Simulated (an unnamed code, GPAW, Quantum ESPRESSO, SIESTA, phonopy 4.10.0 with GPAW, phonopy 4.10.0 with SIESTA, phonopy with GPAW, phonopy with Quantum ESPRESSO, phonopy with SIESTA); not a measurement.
# Mg2Ge (Fm-3m): modes at Γ in several programs, part 2 of 2

Is this structure of Mg2Ge (Fm-3m) stable at the zone centre, and do the programs agree?

Quantum ESPRESSO 7.5; DFT LDA, scalar-relativistic, plane waves, JTH PAW pseudopotentials (first level; the others are named where they enter).

So far, highest optical zone-centre mode (no LO-TO term) (cm⁻¹): step 5 (force constants by phonopy, Quantum ESPRESSO LDA (own cell)) 259.

The database entry behind the starting cell differs from later determinations by our own check (0.1 to 0.3 % short, probably kX units), so it need not match the best structure at ambient conditions.

## (8) Force constants by phonopy, GPAW LDA (own cell)

Level of this step: DFT LDA, scalar-relativistic, plane waves, GPAW PAW setups (phonopy 4.10.0 with GPAW).

Contents of phonons.py:

```python
import numpy as np
import phonopy

ph = phonopy.load('phonopy_disp.yaml', produce_fc=False, is_nac=False)
f = np.load('forces.npy')
ph.forces = f - f.mean(axis=1, keepdims=True)
ph.produce_force_constants()
ph.symmetrize_force_constants()
ph.run_qpoints([[0, 0, 0]])
print('THz', np.round(ph.qpoints.frequencies[0], 3))
ph.set_irreps([0, 0, 0], degeneracy_tolerance=0.05)
ph.show_irreps()
```

On the command line:

```
python phonons.py
```

What it wrote:

```text
THz [0.    0.    0.    6.641 6.641 6.641 7.714 7.714 7.714]

-------------------------------
  Irreducible representations
-------------------------------
q-point: [0. 0. 0.]
Point group: m-3m
Point group at q-point: m-3m

Original rotation matrices:

     1         2         3         4         5         6
 --------  --------  --------  --------  --------  --------
  1  0  0  -1  0  0   1  1  1  -1 -1 -1   0  1  0   0 -1  0
  0  1  0   0 -1  0   0  0 -1   0  0  1   1  0  0  -1  0  0
  0  0  1   0  0 -1  -1  0  0   1  0  0  -1 -1 -1   1  1  1

     7         8         9        10        11        12
 --------  --------  --------  --------  --------  --------
  0  0 -1   0  0  1  -1 -1 -1   1  1  1   0 -1  0   0  1  0
  1  1  1  -1 -1 -1   0  0  1   0  0 -1  -1  0  0   1  0  0
  0 -1  0   0  1  0   0  1  0   0 -1  0   0  0 -1   0  0  1

    13        14        15        16        17        18
 --------  --------  --------  --------  --------  --------
  0  0  1   0  0 -1  -1  0  0   1  0  0   0  0  1   0  0 -1
 -1 -1 -1   1  1  1   0 -1  0   0  1  0   1  0  0  -1  0  0
  1  0  0  -1  0  0   1  1  1  -1 -1 -1   0  1  0   0 -1  0

    19        20        21        22        23        24
 --------  --------  --------  --------  --------  --------
 -1  0  0   1  0  0  -1 -1 -1   1  1  1   0 -1  0   0  1  0
  1  1  1  -1 -1 -1   0  1  0   0 -1  0   0  0 -1   0  0  1
  0  0 -1   0  0  1   1  0  0  -1  0  0   1  1  1  -1 -1 -1

    25        26        27        28        29        30
 --------  --------  --------  --------  --------  --------
  0  1  0   0 -1  0   0  0 -1   0  0  1   1  0  0  -1  0  0
 -1 -1 -1   1  1  1   0 -1  0   0  1  0   0  0  1   0  0 -1
  0  0  1   0  0 -1  -1  0  0   1  0  0  -1 -1 -1   1  1  1

    31        32        33        34        35        36
 --------  --------  --------  --------  --------  --------
  1  1  1  -1 -1 -1   0  1  0   0 -1  0   0  0 -1   0  0  1
[...]
37        38        39        40        41        42
 --------  --------  --------  --------  --------  --------
[...]
43        44        45        46        47        48
 --------  --------  --------  --------  --------  --------
[...]
Transformation matrix:

 0.000  0.500  0.500
 0.500  0.000  0.500
 0.500  0.500  0.000

Rotation matrices after transformation matrix:

     E         i        C4        S4       C4^2       sgh
 --------  --------  --------  --------  --------  --------
[...]
C4        S4       C4^2       sgh       C2        sgd
 --------  --------  --------  --------  --------  --------
[...]
C4^2       sgh       C2        sgd       C3        S6
 --------  --------  --------  --------  --------  --------
[...]
C2        sgd       C3        S6        C4        S4
 --------  --------  --------  --------  --------  --------
[...]
C3        S6        C2        sgd       C3        S6
 --------  --------  --------  --------  --------  --------
[...]
C4        S4        C3        S6        C4        S4
 --------  --------  --------  --------  --------  --------
[...]
0  1  0   0 -1  0   0  0  1   0  0 -1   0  0  1   0  0 -1
  1  0  0  -1  0  0   1  0  0  -1  0  0   0 -1  0   0  1  0

    C3        S6        C2        sgd       C3        S6
 --------  --------  --------  --------  --------  --------
  0 -1  0   0  1  0  -1  0  0   1  0  0   0 -1  0   0  1  0
  0  0  1   0  0 -1   0  0  1   0  0 -1   0  0 -1   0  0  1
 -1  0  0   1  0  0   0  1  0   0 -1  0   1  0  0  -1  0  0

    C2        sgd       C3        S6        C4        S4
 --------  --------  --------  --------  --------  --------
 -1  0  0   1  0  0   0  1  0   0 -1  0   1  0  0  -1  0  0
  0  0 -1   0  0  1   0  0 -1   0  0  1   0  0 -1   0  0  1
  0 -1  0   0  1  0  -1  0  0   1  0  0   0  1  0   0 -1  0

Character table:

  1 (  -0.000): T1u
    ( 3,   0.0) ( 3, 180.0) ( 1,   0.0) ( 1, 180.0) ( 1, 180.0) ( 1,   0.0)
    ( 1,   0.0) ( 1, 180.0) ( 1, 180.0) ( 1,   0.0) ( 1, 180.0) ( 1,   0.0)
    ( 1, 180.0) ( 1,   0.0) ( 1, 180.0) ( 1,   0.0) ( 0,   0.0) ( 0,   0.0)
    ( 1, 180.0) ( 1,   0.0) ( 0,   0.0) ( 0,   0.0) ( 1,   0.0) ( 1, 180.0)
    ( 0,   0.0) ( 0,   0.0) ( 1, 180.0) ( 1,   0.0) ( 0,   0.0) ( 0,   0.0)
    ( 1,   0.0) ( 1, 180.0) ( 0,   0.0) ( 0,   0.0) ( 1,   0.0) ( 1, 180.0)
    ( 0,   0.0) ( 0,   0.0) ( 1, 180.0) ( 1,   0.0) ( 0,   0.0) ( 0,   0.0)
    ( 1, 180.0) ( 1,   0.0) ( 0,   0.0) ( 0,   0.0) ( 1,   0.0) ( 1, 180.0)

  4 (   6.641): T1u
    ( 3,   0.0) ( 3, 180.0) ( 1,   0.0) ( 1, 180.0) ( 1, 180.0) ( 1,   0.0)
    ( 1,   0.0) ( 1, 180.0) ( 1, 180.0) ( 1,   0.0) ( 1, 180.0) ( 1,   0.0)
    ( 1, 180.0) ( 1,   0.0) ( 1, 180.0) ( 1,   0.0) ( 0,   0.0) ( 0,   0.0)
    ( 1, 180.0) ( 1,   0.0) ( 0,   0.0) ( 0,   0.0) ( 1,   0.0) ( 1, 180.0)
    ( 0,   0.0) ( 0,   0.0) ( 1, 180.0) ( 1,   0.0) ( 0,   0.0) ( 0,   0.0)
    ( 1,   0.0) ( 1, 180.0) ( 0,   0.0) ( 0,   0.0) ( 1,   0.0) ( 1, 180.0)
    ( 0,   0.0) ( 0,   0.0) ( 1, 180.0) ( 1,   0.0) ( 0,   0.0) ( 0,   0.0)
    ( 1, 180.0) ( 1,   0.0) ( 0,   0.0) ( 0,   0.0) ( 1,   0.0) ( 1, 180.0)

  7 (   7.714): T2g
    ( 3,   0.0) ( 3,   0.0) ( 1, 180.0) ( 1, 180.0) ( 1, 180.0) ( 1, 180.0)
    ( 1, 180.0) ( 1, 180.0) ( 1, 180.0) ( 1, 180.0) ( 1,   0.0) ( 1,   0.0)
    ( 1, 180.0) ( 1, 180.0) ( 1,   0.0) ( 1,   0.0) ( 0,   0.0) ( 0,   0.0)
    ( 1,   0.0) ( 1,   0.0) ( 0,   0.0) ( 0,   0.0) ( 1, 180.0) ( 1, 180.0)
    ( 0,   0.0) ( 0,   0.0) ( 1,   0.0) ( 1,   0.0) ( 0,   0.0) ( 0,   0.0)
    ( 1, 180.0) ( 1, 180.0) ( 0,   0.0) ( 0,   0.0) ( 1, 180.0) ( 1, 180.0)
    ( 0,   0.0) ( 0,   0.0) ( 1,   0.0) ( 1,   0.0) ( 0,   0.0) ( 0,   0.0)
    ( 1,   0.0) ( 1,   0.0) ( 0,   0.0) ( 0,   0.0) ( 1, 180.0) ( 1, 180.0)
```

Numbers from this step:

```yaml
highest_optical_zone_centre_mode_no_lo_to_term: 257.3 cm⁻¹
lowest_optical_zone_centre_mode: 221.5 cm⁻¹
```

No LO-TO term; unit eigenvectors of the mass-weighted matrix. Modes at Γ, with each element's share of the kinetic energy:

| mode | frequency (cm⁻¹) | symmetry | Mg % | Ge % |
| --- | --- | --- | --- | --- |
| 1 | 0.0 | T1u | 40 | 60 |
| 2 | 0.0 | T1u | 40 | 60 |
| 3 | 0.0 | T1u | 40 | 60 |
| 4 | 221.5 | T1u | 60 | 40 |
| 5 | 221.5 | T1u | 60 | 40 |
| 6 | 221.5 | T1u | 60 | 40 |
| 7 | 257.3 | T2g | 100 | 0 |
| 8 | 257.3 | T2g | 100 | 0 |
| 9 | 257.3 | T2g | 100 | 0 |

The highest optical mode goes from 258.6 cm⁻¹ in the first level to 257.3 cm⁻¹, in a cell 0.2 % larger.

## (9) The two compared: Quantum ESPRESSO LDA JTH PAW 50 (own cell) and GPAW LDA 650 (own cell)

Modes are matched by rank at each shared wavevector, so modes of unlike symmetry can be paired where their order differs.

Worked out from the results:

| Property | Result |
| --- | --- |
| root-mean-square difference | 1.06 cm⁻¹ |
| largest difference | 1.31 cm⁻¹ |

Mode numbers are those of the first run; the acoustic modes at Γ are left out. Frequencies side by side, by row:

```csv
q (reciprocal lattice),mode,Quantum ESPRESSO LDA JTH PAW 50 (own cell) (cm⁻¹),GPAW LDA 650 (own cell) (cm⁻¹)
0 0 0,4,222.3,221.5
0 0 0,5,222.3,221.5
0 0 0,6,222.3,221.5
0 0 0,7,258.6,257.3
0 0 0,8,258.6,257.3
0 0 0,9,258.6,257.3
```

The largest difference on the solved modes is 1.31 cm⁻¹, 0.51 % of the first level's highest frequency.

## (10) The level's own cell, SIESTA LDA DZP

A level has its own equilibrium cell, which is sought here; levels that aren't relaxed below take the first one's cell. Strictly confined atomic orbitals (DZP) keep the basis small; forces then carry an error of the basis and a ripple from the real-space grid.

This step: DFT LDA, numerical atomic orbitals (DZP), PseudoDojo norm-conserving pseudopotentials converted to PSML (SIESTA 5.4.2).

Contents of relax.py:

```python
import os
import numpy as np
from ase.io import read, write
from ase.units import Rydberg
from ase.calculators.siesta import Siesta
from ase.calculators.siesta.parameters import Species
from ase.constraints import FixSymmetry
from ase.optimize import BFGS
from ase.filters import FrechetCellFilter

def calculator(label):
    return Siesta(label='siesta', directory=label, command='mpirun -n 4 siesta < PREFIX.fdf > PREFIX.out', xc='PW92', basis_set='DZP',
                  energy_shift=0.005 * Rydberg, mesh_cutoff=800 * Rydberg, spin='non-polarized', pseudo_path=os.path.abspath('pseudo'), symlink_pseudos=True,
                  species=[Species(symbol=e, basis_set='DZP', pseudopotential=e + '.psml') for e in ['Mg', 'Ge']],
                  fdf_arguments={'kgrid.MonkhorstPack': ['10 0 0 0.0', '0 10 0 0.0', '0 0 10 0.0'], 'SCF.DM.Tolerance': 1e-6, 'MaxSCFIterations': 200, 'SCF.MustConverge': True,
                                 'ElectronicTemperature': '0.1 eV', 'SCF.Mixer.Weight': 0.2, 'SCF.Mixer.History': 8, 'Diag.ParallelOverK': True,
                                 'Grid.CellSampling': ['0.5 0.5 0.0', '0.5 0.0 0.5', '0.0 0.5 0.5']})

atoms = read('POSCAR')
atoms.set_constraint(FixSymmetry(atoms, symprec=1e-3))
atoms.calc = calculator('relax')
opt = BFGS(FrechetCellFilter(atoms), trajectory='relax.traj')
if not opt.run(fmax=0.002, steps=80):
    raise RuntimeError('relaxation not converged')
print('cell', atoms.cell.cellpar().round(4), 'volume per atom', round(atoms.get_volume() / len(atoms), 4))
```

Contents of POSCAR:

```
Mg Ge
 1.0000000000000000
     0.0000000000000000    3.1449831000000015    3.1449831000000015
     3.1449831000000015    0.0000000000000000    3.1449831000000015
     3.1449831000000015    3.1449831000000010    0.0000000000000000
 Mg  Ge 
   2   1
Direct
  0.2500000000000000  0.2500000000000001  0.2500000000000000
  0.7500000000000000  0.7500000000000001  0.7499999999999999
  0.0000000000000000  0.0000000000000000 -0.0000000000000000
```

On the command line:

```
python relax.py
```

What it wrote:

```text
[clock times left out]
Step          Energy          fmax
BFGS:    0    -5652.968277        0.293875
BFGS:    1    -5652.971784        0.263287
BFGS:    2    -5652.986680        0.017535
BFGS:    3    -5652.986750        0.001777
cell [ 4.5118  4.5118  4.5118 60.     60.     60.    ] volume per atom 21.6471
```

The steps of the relaxation:

| step | energy less that of the first step (eV) | largest force (eV/Å) | volume (Å³) |
| --- | --- | --- | --- |
| 1 | 0.0000 | 0.0000 | 62.21 |
| 2 | -0.0035 | 0.0001 | 62.48 |
| 3 | -0.0184 | 0.0001 | 64.77 |
| 4 | -0.0185 | 0.0001 | 64.94 |

```
conventional cell, symmetrised  before  after  change
                         a (Å)   6.290  6.381  +1.4 %
                         b (Å)   6.290  6.381  +1.4 %
                         c (Å)   6.290  6.381  +1.4 %
              volume (Å³/atom)   20.74  21.65  +4.4 %
```

Final coordinates:

```
Mg Ge
1.0
     0.00000    3.19029    3.19029
     3.19029    0.00000    3.19029
     3.19029    3.19029    0.00000
Mg Ge
2 1
Direct
  0.25000 0.25000 0.25000
  0.75000 0.75000 0.75000
  0.00000 0.00000 0.00000
```

Worked out from the results:

- volume per atom: 21.65 Å³

Its volume is 4.4 % above that of the first level, more than one functional should allow: the basis or the potentials of one of the two are at fault.

## (11) Forces on displaced atoms, SIESTA LDA DZP (own cell)

Contents of forces.py:

```python
import os
import numpy as np
from ase.io import read, write
from ase.units import Rydberg
from ase.calculators.siesta import Siesta
from ase.calculators.siesta.parameters import Species
from glob import glob

def calculator(label):
    return Siesta(label='siesta', directory=label, command='mpirun -n 4 siesta < PREFIX.fdf > PREFIX.out', xc='PW92', basis_set='DZP',
                  energy_shift=0.005 * Rydberg, mesh_cutoff=800 * Rydberg, spin='non-polarized', pseudo_path=os.path.abspath('pseudo'), symlink_pseudos=True,
                  species=[Species(symbol=e, basis_set='DZP', pseudopotential=e + '.psml') for e in ['Mg', 'Ge']],
                  fdf_arguments={'kgrid.MonkhorstPack': ['10 0 0 0.0', '0 10 0 0.0', '0 0 10 0.0'], 'SCF.DM.Tolerance': 1e-6, 'MaxSCFIterations': 200, 'SCF.MustConverge': True,
                                 'ElectronicTemperature': '0.1 eV', 'SCF.Mixer.Weight': 0.2, 'SCF.Mixer.History': 8, 'Diag.ParallelOverK': True,
                                 'Grid.CellSampling': ['0.5 0.5 0.0', '0.5 0.0 0.5', '0.0 0.5 0.5']})

forces = []
for name in sorted(glob('POSCAR-*')):
    atoms = read(name, format='vasp')
    atoms.calc = calculator(name.replace('POSCAR', 'disp'))
    forces.append(atoms.get_forces())
    print(name, 'energy', round(atoms.get_potential_energy(), 6), 'eV  largest force', round(float(abs(forces[-1]).max()), 5), 'eV/A', flush=True)
np.save('forces.npy', np.array(forces))
```

Contents of POSCAR:

```
Mg Ge
 1.0000000000000000
     0.0000000000000000    3.1902926999999988    3.1902927000000005
     3.1902926999999992    0.0000000000000000    3.1902927000000001
     3.1902926999999992    3.1902926999999988    0.0000000000000000
 Mg  Ge 
   2   1
Direct
  0.2500000000000001  0.2500000000000000  0.2500000000000000
  0.7500000000000000  0.7500000000000001  0.7499999999999999
  0.0000000000000000  0.0000000000000000  0.0000000000000000
```

Contents of displace.py:

```python
import phonopy
from phonopy.interface.calculator import read_crystal_structure, write_supercells_with_displacements

cell, info = read_crystal_structure('POSCAR', interface_mode='vasp')
ph = phonopy.Phonopy(cell, supercell_matrix=[1, 1, 1], primitive_matrix='P')
ph.generate_displacements(distance=0.02)
write_supercells_with_displacements('vasp', ph.supercell, ph.supercells_with_displacements)
ph.save('phonopy_disp.yaml')
print(len(ph.supercells_with_displacements), 'displaced supercells of', len(ph.supercell), 'atoms')
```

On the command line:

```
python displace.py
python forces.py
```

What it wrote:

```text
POSCAR-001 energy -5652.979308 eV  largest force 0.06764 eV/A
POSCAR-002 energy -5652.979275 eV  largest force 0.07164 eV/A
```

Worked out from the results:

| Property | Result |
| --- | --- |
| net force left over, by displaced cell | 9.00e-5, 1.70e-4 eV/Å |

The largest force components lie between 0.068 and 0.072 eV/Å.

## (12) Force constants by phonopy, SIESTA LDA DZP (own cell)

phonons.py is that of step 8.

On the command line:

```
python phonons.py
```

What it wrote:

```text
THz [-0.     0.     0.     6.521  6.521  6.521  8.412  8.412  8.412]

-------------------------------
  Irreducible representations
-------------------------------
q-point: [0. 0. 0.]
Point group: m-3m
Point group at q-point: m-3m

Original rotation matrices:

     1         2         3         4         5         6
 --------  --------  --------  --------  --------  --------
  1  0  0  -1  0  0   1  1  1  -1 -1 -1   0  1  0   0 -1  0
  0  1  0   0 -1  0   0  0 -1   0  0  1   1  0  0  -1  0  0
  0  0  1   0  0 -1  -1  0  0   1  0  0  -1 -1 -1   1  1  1

     7         8         9        10        11        12
 --------  --------  --------  --------  --------  --------
[...]
13        14        15        16        17        18
 --------  --------  --------  --------  --------  --------
[...]
37        38        39        40        41        42
[...]
43        44        45        46        47        48
[...]
Transformation matrix:

 0.000  0.500  0.500
 0.500  0.000  0.500
 0.500  0.500  0.000

[...]
C4        S4       C4^2       sgh       C2        sgd
[...]
C4^2       sgh       C2        sgd       C3        S6
[...]
C2        sgd       C3        S6        C4        S4
[...]
C3        S6        C2        sgd       C3        S6
[...]
C4        S4        C3        S6        C4        S4
[...]
C3        S6        C2        sgd       C3        S6
 --------  --------  --------  --------  --------  --------
[...]
C2        sgd       C3        S6        C4        S4
 --------  --------  --------  --------  --------  --------
[...]
0  0 -1   0  0  1   0  0 -1   0  0  1   0  0 -1   0  0  1
  0 -1  0   0  1  0  -1  0  0   1  0  0   0  1  0   0 -1  0

Character table:

  1 (  -0.000): T1u
    ( 3,   0.0) ( 3, 180.0) ( 1,   0.0) ( 1, 180.0) ( 1, 180.0) ( 1,   0.0)
    ( 1,   0.0) ( 1, 180.0) ( 1, 180.0) ( 1,   0.0) ( 1, 180.0) ( 1,   0.0)
    ( 1, 180.0) ( 1,   0.0) ( 1, 180.0) ( 1,   0.0) ( 0,   0.0) ( 0,   0.0)
[...]
4 (   6.521): T1u
[...]
7 (   8.412): T2g
[...]
( 0,   0.0) ( 0,   0.0) ( 1,   0.0) ( 1,   0.0) ( 0,   0.0) ( 0,   0.0)
    ( 1,   0.0) ( 1,   0.0) ( 0,   0.0) ( 0,   0.0) ( 1, 180.0) ( 1, 180.0)
```

Numbers from this step:

| Property | Result |
| --- | --- |
| highest optical zone-centre mode (no LO-TO term) | 280.6 cm⁻¹ |
| lowest optical zone-centre mode | 217.5 cm⁻¹ |

No LO-TO term; unit eigenvectors of the mass-weighted matrix. Modes at Γ, with each element's share of the kinetic energy:

```csv
mode,frequency (cm⁻¹),symmetry,Mg %,Ge %
1,0.0,T1u,40,60
2,0.0,T1u,40,60
3,0.0,T1u,40,60
4,217.5,T1u,60,40
5,217.5,T1u,60,40
6,217.5,T1u,60,40
7,280.6,T2g,100,0
8,280.6,T2g,100,0
9,280.6,T2g,100,0
```

Displacements in mode 4 (217.5 cm⁻¹), the largest set to 1:
```
Mg1  0.00 -0.14 -1.00
Mg2  0.00 -0.14 -1.00
Ge3  0.00  0.10  0.67
```

Displacements in mode 8 (280.6 cm⁻¹), the largest set to 1:
```
Mg1 -1.00 -0.16 -0.09
Mg2  1.00  0.16  0.09
Ge3  0.00  0.00  0.00
```

The highest optical mode goes from 259 cm⁻¹ in the first level to 281 cm⁻¹, in a cell 4.4 % larger.

## (13) The two compared: Quantum ESPRESSO LDA JTH PAW 50 (own cell) and SIESTA LDA DZP (own cell)

Numbers from this step:

| Property | Result |
| --- | --- |
| root-mean-square difference | 15.89 cm⁻¹ |
| largest difference | 21.96 cm⁻¹ |

Optical modes, paired by symmetry label. Frequencies side by side, by row:

| q (reciprocal lattice) | mode | Quantum ESPRESSO LDA JTH PAW 50 (own cell) (cm⁻¹) | SIESTA LDA DZP (own cell) (cm⁻¹) |
| --- | --- | --- | --- |
| 0 0 0 | 4 | 222.3 | 217.5 |
| 0 0 0 | 5 | 222.3 | 217.5 |
| 0 0 0 | 6 | 222.3 | 217.5 |
| 0 0 0 | 7 | 258.6 | 280.6 |
| 0 0 0 | 8 | 258.6 | 280.6 |
| 0 0 0 | 9 | 258.6 | 280.6 |

The largest difference on the solved modes is 22.0 cm⁻¹, 8.5 % of the first level's highest frequency, on a mode that goes from 259 to 281 cm⁻¹.

## (14) The ladder

Results are set side by side.

Optical modes at the zone centre, no LO-TO term. Levels:

```csv
level,volume (Å³/atom),highest (cm⁻¹),median (cm⁻¹),lowest optical (cm⁻¹),imaginary modes
Quantum ESPRESSO LDA JTH PAW 50 (own cell),20.74,258.6,240.4,222.3,0
GPAW LDA 650 (own cell),20.78,257.3,239.4,221.5,0
SIESTA LDA DZP (own cell),21.65,280.6,249,217.5,0
```

The highest mode spans 257.3 to 280.6 cm⁻¹ over the rows.

## (15) Summary of results

```json
{
 "space group after relaxation": "Fm-3m",
 "highest and lowest optical mode, Quantum ESPRESSO LDA JTH PAW 50 (own cell)": "259 and 222 cm⁻¹",
 "highest and lowest optical mode, GPAW LDA 650 (own cell)": "257 and 222 cm⁻¹",
 "highest and lowest optical mode, SIESTA LDA DZP (own cell)": "281 and 218 cm⁻¹",
 "highest optical zone-centre mode (no LO-TO term) (first level)": "258.6 cm⁻¹"
}
```

**Reading.** With Quantum ESPRESSO LDA the optical modes of Mg2Ge at the zone centre run from 222 to 259 cm⁻¹, so it is stable at Γ. Without the LO-TO term the highest polar mode is the transverse one. Each in its own relaxed cell, GPAW LDA 650 misses Quantum ESPRESSO LDA JTH PAW 50 by 0.41 %, and SIESTA LDA DZP, the farthest, misses it by 6.1 % of its highest frequency (root mean square). GPAW LDA 650 (own cell) and SIESTA LDA DZP (own cell) stand 6.5 % apart by the same measure. Where modes are paired by rank, a crossing of modes can hide larger changes than these shares show. No row of the table has an imaginary mode at the zone centre; other wavevectors were not solved. No LO-TO term was added to the displaced-cell results, so polar modes near Γ lack their splitting. These are harmonic frequencies at zero temperature: anharmonic shifts and linewidths and thermal expansion are left out. The unnamed code's run uses PAW files made for PBE under another functional. The electrons are smeared by 0.1 eV in the forces, which acts like an electron temperature; in a metal or semimetal, modes can move by several per cent with it and with the k mesh.

[Host names and launcher messages were left out of these logs when they were recorded.]

[Logs are printed without paths, hosts, clocks, repeated set-up lines and the standing remarks that a program may print on its own settings, such as how far it seeks lower states.]

[Hosts, paths, dates, database ids (printed as entryN), source tags and the programs' standing remarks are cut or masked in the printed files.]
